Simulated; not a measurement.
# Screening in ZnSiAs2 (I-42d)

Aim: the electronic dielectric constant of ZnSiAs2 (I-42d) by perturbation theory, a sum over states and the RPA step of G0W0.

Method: linear response on LDA, plane waves, PAW.

This is a report of a sequence of runs, with most program output left out.

### 1. Starting point

It takes space group I-42d (No. 122, tetragonal). The conventional cell has a = 5.607 Å, b = 5.607 Å, c = 10.939 Å, α = 90.00°, β = 90.00°, γ = 90.00°. Zn has 4 As at 2.45 Å nearest. Si has 4 As at 2.37 Å nearest. Nearest to As lie 2 Si at 2.37 Å and 2 Zn at 2.45 Å. Farther neighbours are not listed.

As a file:

```cif
data_structure
_symmetry_space_group_name_H-M 'I-42d'
_symmetry_Int_Tables_number 122
_cell_length_a 5.6070
_cell_length_b 5.6070
_cell_length_c 10.9387
_cell_angle_alpha 90.000
_cell_angle_beta 90.000
_cell_angle_gamma 90.000
_cell_volume 343.89
loop_
_atom_site_label
_atom_site_type_symbol
_atom_site_symmetry_multiplicity
_atom_site_Wyckoff_symbol
_atom_site_fract_x
_atom_site_fract_y
_atom_site_fract_z
_atom_site_occupancy
Zn1 Zn 4 a 0.00000 0.00000 0.00000 1
Si1 Si 4 b 0.50000 0.50000 0.00000 1
As1 As 8 d 0.73721 0.75000 0.12500 1
```

The cell and positions are those that the Materials Project relaxed with its own functionals (PBE, PBE+U or r2SCAN), kept fixed.

### 2. Response to a homogeneous field

ε∞ sets how strongly the crystal screens. Perturbation theory gives it with local fields and without a sum over empty bands.

This step: dielectric response by perturbation theory, LDA, plane waves, PAW; PAW set soft_1.

The input, input.yaml:

```yaml
crystal:
  lattice:
    - [-2.8034814401, 2.8034814401, 5.4693400406]
    - [2.8034814401, -2.8034814401, 5.4693400406]
    - [2.8034814401, 2.8034814401, -5.4693400406]
  atoms:
    - { symbol: Zn, position: [0.0, 0.0, 0.0] }
    - { symbol: Zn, position: [0.75, 0.25, 0.5] }
    - { symbol: Si, position: [0.5, 0.5, 0.0] }
    - { symbol: Si, position: [0.25, 0.75, 0.5] }
    - { symbol: As, position: [0.875, 0.86220828, 0.48720828] }
    - { symbol: As, position: [0.13779172, 0.625, 0.01279172] }
    - { symbol: As, position: [0.61220828, 0.125, 0.98720828] }
    - { symbol: As, position: [0.375, 0.38779172, 0.51279172] }
kpoints:
  mp_grid: { grid: [6, 6, 6] }
hamiltonian:
  xc: lda
  pseudopotentials: { kind: paw, paw: { folder: soft_1 }, xc_functional: pbe }
scf:
  occupations: { method: fixed }
dielectric: {}
```

On the command line:

```console
$ dft run input.yaml --threads 24 --pin off --max-ram 82944MiB --backend cuda --events-out ev --progress --plain --runs-dir out --devices 1 --max-vram 78GiB
```

Elapsed: 27 s, on 1 × NVIDIA GB200 (shared by 2 runs) with 24 threads of Arm Neoverse V2, shared host; peak memory 12 GiB.

This step gave:

* stated error of ε∞: 0.063

One over ε∞ averages 0.08, well under the quarter of exact exchange in PBE0, which by this rule of thumb may open the gap too far.

High-frequency dielectric tensor:

```
13.21  0.00  0.00
 0.00 13.21  0.00
 0.00  0.00 13.56
```

Born effective charge (e), principal values of the symmetric part by kind of site:

```csv
atom,atoms with these values,low,middle,high,mean
Zn1,2,1.59,1.89,1.89,1.79
Si3,2,1.76,1.76,1.95,1.83
As5,4,-1.89,-1.77,-1.76,-1.81
```

In full for Si3:

```
 1.76 -0.17  0.00
 0.17  1.76  0.00
 0.00  0.00  1.95
```

### 3. Independent-particle spectrum

The independent-particle spectrum shows where the oscillator strength lies, before excitons and local fields.

This step: independent-particle optics on LDA, plane waves, PAW; PAW set soft_1.

Changes to input.yaml since step 2:

```diff
@@ -21,2 +21,4 @@
   occupations: { method: fixed }
-dielectric: {}
+  n_extra_bands: 117
+output:
+  optics: { e_range: [0, 25], de: 0.1, sigma: 0.2 }
```

Elapsed: 8.3 s, on 1 × NVIDIA GB200 (shared by 2 runs) with 24 threads; peak memory 3.5 GiB; 71 s of CPU time.

Numbers from this step:

| Quantity | Value |
| --- | --- |
| ε∞ without local fields (xx, yy, zz) | 14.05, 14.05, 14.36 |
| electrons in the f-sum (xx, yy, zz) | 41.16, 41.16, 41.16 |
| bands in the explicit sum (the static value is completed to all bands) | 163 |

The sum gives ε∞ = 14.05 and 14.36 without local fields.

Independent particles, no local fields, Gaussian width 0.2 eV. Table of ε₂ by photon energy; read off at these points:

```csv
photon energy (eV),xx=yy,zz
0.0,0,0
1.0,0.192,0.513
2.0,8.20,12.0
3.0,15.1,14.3
3.6,20.9,22.4
3.7,20.4,22.8
4.0,18.8,19.9
5.0,14.3,10.5
6.0,7.43,8.42
7.0,4.30,4.62
8.0,2.75,2.59
9.0,2.04,1.95
10.0,1.40,1.50
11.0,0.885,0.949
12.0,0.653,0.699
13.0,0.550,0.592
14.0,0.428,0.424
15.0,0.368,0.381
16.0,0.301,0.301
17.0,0.266,0.259
18.0,0.227,0.233
19.0,0.197,0.206
20.0,0.195,0.205
21.0,0.176,0.172
22.0,0.151,0.159
23.0,0.142,0.136
24.0,0.125,0.123
25.0,0.111,0.118
```

Independent particles, no local fields, Gaussian width 0.2 eV. Loss function against photon energy; read off at these points:

```csv
photon energy (eV),xx=yy,zz
0.0,0,0
1.0,7.6e-4,0.00189
2.0,0.0123,0.0171
3.0,0.0381,0.0360
4.0,0.0522,0.0502
5.0,0.0645,0.0902
6.0,0.0867,0.0870
7.0,0.109,0.109
8.0,0.158,0.155
9.0,0.205,0.218
10.0,0.237,0.257
11.0,0.325,0.332
12.0,0.497,0.487
13.0,0.778,0.756
14.0,1.21,1.24
15.0,1.90,1.84
16.0,3.22,3.18
16.8,3.60,3.57
17.0,3.58,3.73
18.0,2.89,2.77
19.0,1.83,1.92
20.0,1.33,1.33
21.0,0.979,1.01
22.0,0.719,0.762
23.0,0.564,0.545
24.0,0.430,0.414
25.0,0.335,0.354
```

Independent particles, no local fields, Gaussian width 0.2 eV. Table of ε₁ by photon energy:

| photon energy (eV) | xx=yy | zz |
| --- | --- | --- |
| 0.0 | 14.0 | 14.3 |
| 0.5 | 14.4 | 14.8 |
| 1.0 | 15.9 | 16.5 |
| 1.5 | 18.4 | 19.3 |
| 2.0 | 24.5 | 23.6 |
| 2.5 | 15.2 | 14.1 |
| 3.0 | 13.0 | 13.9 |
| 3.5 | 9.57 | 10.5 |
| 4.0 | 2.66 | -0.101 |
| 4.5 | -0.977 | -4.28 |
| 5.0 | -4.21 | -2.50 |
| 5.5 | -5.97 | -3.15 |
| 6.0 | -5.52 | -5.09 |
| 6.5 | -4.97 | -4.81 |
| 7.0 | -4.59 | -4.58 |
| 7.5 | -3.79 | -3.97 |
| 8.0 | -3.13 | -3.16 |
| 8.5 | -2.73 | -2.60 |
| 9.0 | -2.40 | -2.27 |
| 9.5 | -2.14 | -1.98 |
| 10.0 | -1.98 | -1.90 |
| 10.5 | -1.71 | -1.71 |
| 11.0 | -1.39 | -1.40 |
| 11.5 | -1.19 | -1.17 |
| 12.0 | -0.942 | -0.973 |
| 12.5 | -0.768 | -0.796 |
| 13.0 | -0.636 | -0.658 |
| 13.5 | -0.540 | -0.570 |
| 14.0 | -0.412 | -0.402 |
| 14.5 | -0.306 | -0.299 |
| 15.0 | -0.241 | -0.249 |
| 15.5 | -0.145 | -0.151 |
| 16.0 | -0.0543 | -0.0650 |
| 16.5 | 0.00306 | -7.9e-5 |
| 17.0 | 0.0602 | 0.0474 |
| 17.5 | 0.112 | 0.119 |
| 18.0 | 0.164 | 0.173 |
| 18.5 | 0.211 | 0.215 |
| 19.0 | 0.263 | 0.255 |
| 19.5 | 0.300 | 0.305 |
| 20.0 | 0.330 | 0.335 |
| 20.5 | 0.355 | 0.347 |
| 21.0 | 0.385 | 0.375 |
| 21.5 | 0.410 | 0.413 |
| 22.0 | 0.433 | 0.428 |
| 22.5 | 0.466 | 0.457 |
| 23.0 | 0.481 | 0.481 |
| 23.5 | 0.504 | 0.504 |
| 24.0 | 0.525 | 0.530 |
| 24.5 | 0.544 | 0.548 |
| 25.0 | 0.565 | 0.565 |

### 4. RPA screening from the G0W0 run

Now the one-shot GW correction: screening in the RPA, then the self-energy of the levels asked for. This step takes PAW set soft_1 files.

This step: G0W0 on LDA, plane waves, PAW; PAW set soft_1.

Changes to input.yaml since step 3:

```diff
@@ -15,3 +15,3 @@
 kpoints:
-  mp_grid: { grid: [6, 6, 6] }
+  mp_grid: { grid: [4, 4, 4] }
 hamiltonian:
@@ -21,4 +21,7 @@
   occupations: { method: fixed }
-  n_extra_bands: 117
-output:
-  optics: { e_range: [0, 25], de: 0.1, sigma: 0.2 }
+gw:
+  n_empty_bands: 942
+  ecut_chi: 180.0
+  qp_bands: [v2, c2]
+  qp_kpoints: band_edges
+  screening: { model: contour_deformation }
```

Elapsed: 39 s, on 1 × NVIDIA GB200 (shared by 2 runs) with 24 threads; peak memory 3.9 GiB.

This step gave:

```yaml
bands_summed: 988
rpa_eps_infinity_on_this_mesh_eigenvalues: 15.97, 15.97, 17.78
plane_waves_in_the_screening_matrix: 951
g0w0_gap_on_the_mesh: 1.612 eV
k_of_the_valence_top: 0, 0, 0
k_of_the_conduction_bottom: 0, 0, 0
starting_gap_on_the_mesh: 0.9403 eV
least_direct_g0w0_gap_on_the_computed_points: 1.612 eV
```

The gap on the mesh goes from 0.94 eV to 1.61 eV, a correction of +0.67 eV, though a band edge has moved to another state.

Mean over the mesh in bins of 0.25 1/Å. The static inverse dielectric function, diagonal by length of q+G:

length of q+G (Å⁻¹), static inverse dielectric function, diagonal and a bar from the least value:
```
     0.31      0.114 
     0.50      0.162 ##
     0.75      0.232 ####
     1.01      0.313 #######
     1.24      0.388 #########
     1.49      0.465 ############
     1.75      0.541 ###############
     2.01      0.609 #################
     2.25      0.667 ###################
     2.51      0.718 #####################
     2.76      0.760 ######################
     3.00      0.796 #######################
     3.25      0.829 ########################
     3.50      0.858 #########################
     3.75      0.885 ##########################
     4.00      0.907 ###########################
     4.25      0.925 ############################
     4.50      0.939 ############################
     4.75      0.950 #############################
     5.00      0.959 #############################
     5.25      0.966 #############################
     5.50      0.972 #############################
     5.75      0.977 ##############################
     6.00      0.981 ##############################
     6.25      0.984 ##############################
     6.50      0.987 ##############################
     6.75      0.990 ##############################
```

### 5. The values together

Times are wall times on 1 × NVIDIA GB200 (shared by 2 runs) with 24 threads of Arm Neoverse V2, shared host, good to a factor of about two.

| method | mesh | ε∞, low | middle | high | mean | time |
| --- | --- | --- | --- | --- | --- | --- |
| perturbation theory (local fields and xc kernel) | 6×6×6 (response on 1200 points) | 13.21 | 13.21 | 13.56 | 13.33 | 27 s |
| sum over states (no local fields) | 6×6×6 | 14.05 | 14.05 | 14.36 | 14.15 | 8.3 s |
| RPA with local fields, on the GW mesh | 4×4×4 | 15.97 | 15.97 | 17.78 | 16.57 | 39 s |

### 6. Results

| Property | Result |
| --- | --- |
| perturbation theory (local fields and xc kernel) | 13.21, 13.21, 13.56 |
| sum over states (no local fields) | 14.05, 14.05, 14.36 |
| RPA with local fields, on the GW mesh | 15.97, 15.97, 17.78 |

In words: Mean Born effective charge: Zn1 1.79, Si3 1.83, As5 -1.81 e. The ε₂ (xx=yy) has its highest peak at 3.6 eV. The loss function (xx=yy) has its highest peak at 16.8 eV. The sum without local fields gives 14.15 in the mean against 13.33 by perturbation theory; local fields lower ε∞ and the xc kernel gives part of it back, though the sum also carries the error of its own mesh. The RPA values on the 4×4×4 mesh average 1.24 times those of perturbation theory (means 16.57 and 13.33). Without the xc kernel RPA should lie a little lower; it lies higher here. Perturbation theory sums its response on a denser mesh of its own, so the coarser sum of the GW run is the likely cause. LDA usually puts the gap too low, which tends to raise ε∞. Ions are clamped, so the lattice part of the static constant is not in these numbers.

[Paths, hosts, dates, memory and timing lines, banners, echoed tables and standing remarks are left out of the program output.]

[Logs are printed without paths, hosts, clocks, repeated set-up lines and the standing remarks that a program may print on its own settings, such as how far it seeks lower states.]

[Runs of the session that timed out or met a known fault of the program may be left out.]

[Cells called generated may have been cut or substituted from an entry of the Crystallography Open Database or the Materials Project.]

[Hosts, paths, dates, database ids (printed as entryN), source tags and the programs' standing remarks are cut or masked in the printed files.]
